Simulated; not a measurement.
# Calculated records

```json
{"subject": "Which settings matter for the resistivity of YbP (Fm-3m)", "lattice_ang": [[0.0, 2.758, 2.758], [2.758, -0.0, 2.758], [2.758, 2.758, 0.0]], "atoms": [["Yb", 0.5, 0.5, 0.5], ["P", 0.0, 1.0, 1.0]], "method": "DFT PBEsol, scalar-relativistic, plane waves, PAW", "program": "unnamed code", "settings_of_one_run": "cutoff 420 eV, 10×10×10 k-mesh, Methfessel-Paxton occupations, smearing width 0.2 eV, 12×12×12 scattering mesh, 2×2×2 q-mesh", "cost": "16 runs, 30 min in all on 4 threads of Arm Neoverse N1, shared host (the runs of this entry)", "notes": "The program’s warnings: eigensolver not converged. The resistivity is not converged: the component that moves most changes by 18 % between the two finest meshes at 300 K. The Sommerfeld coefficient follows from γ = (π²/3) k_B² N(E_F)(1 + λ) with both spins counted, 8.72 with the factor and 7.62 without (mJ/(mol K²), run with k mesh 10×10×10). In the run quoted no mode is imaginary at the wavevectors of the 2×2×2 mesh; another run of the session found or stopped at an imaginary mode. Only scattering by harmonic phonons counts; impurities, grain boundaries and thermal expansion are left out. The 4f states of Yb are treated as bands, without U; where they hold local moments or sit near the Fermi level, these numbers describe another metal than the real one.", "results": {"run": "PBEsol, q 2×2×2, k 10×10×10, scattering 12×12×12 (k mesh 10×10×10)", "coupling_constant_lambda": "0.144", "log_mean_phonon_energy_omega_log": "20.2 meV", "states_at_the_fermi_level": "1.62 states/eV/spin/cell", "resistivity_at_300_k": "9.63 μΩ cm", "drude_plasma_energy": "4.21 eV", "resistivity_times_mean_free_path": "8.61 × 10⁻¹⁶ Ω m²", "hall_coefficient_at_300_k": "21 × 10⁻¹¹ m³/C", "change_between_its_two_finest_scattering_meshes": "λ 20 %, resistivity at 300 K 18 %", "time_of_that_run": "3.4 min"}}
```

[Logs are printed without paths, hosts, clocks, repeated set-up lines and the standing remarks that a program may print on its own settings, such as how far it seeks lower states.]

[Hosts, paths, dates, database ids (printed as entryN), source tags and the programs' standing remarks are cut or masked in the printed files.]
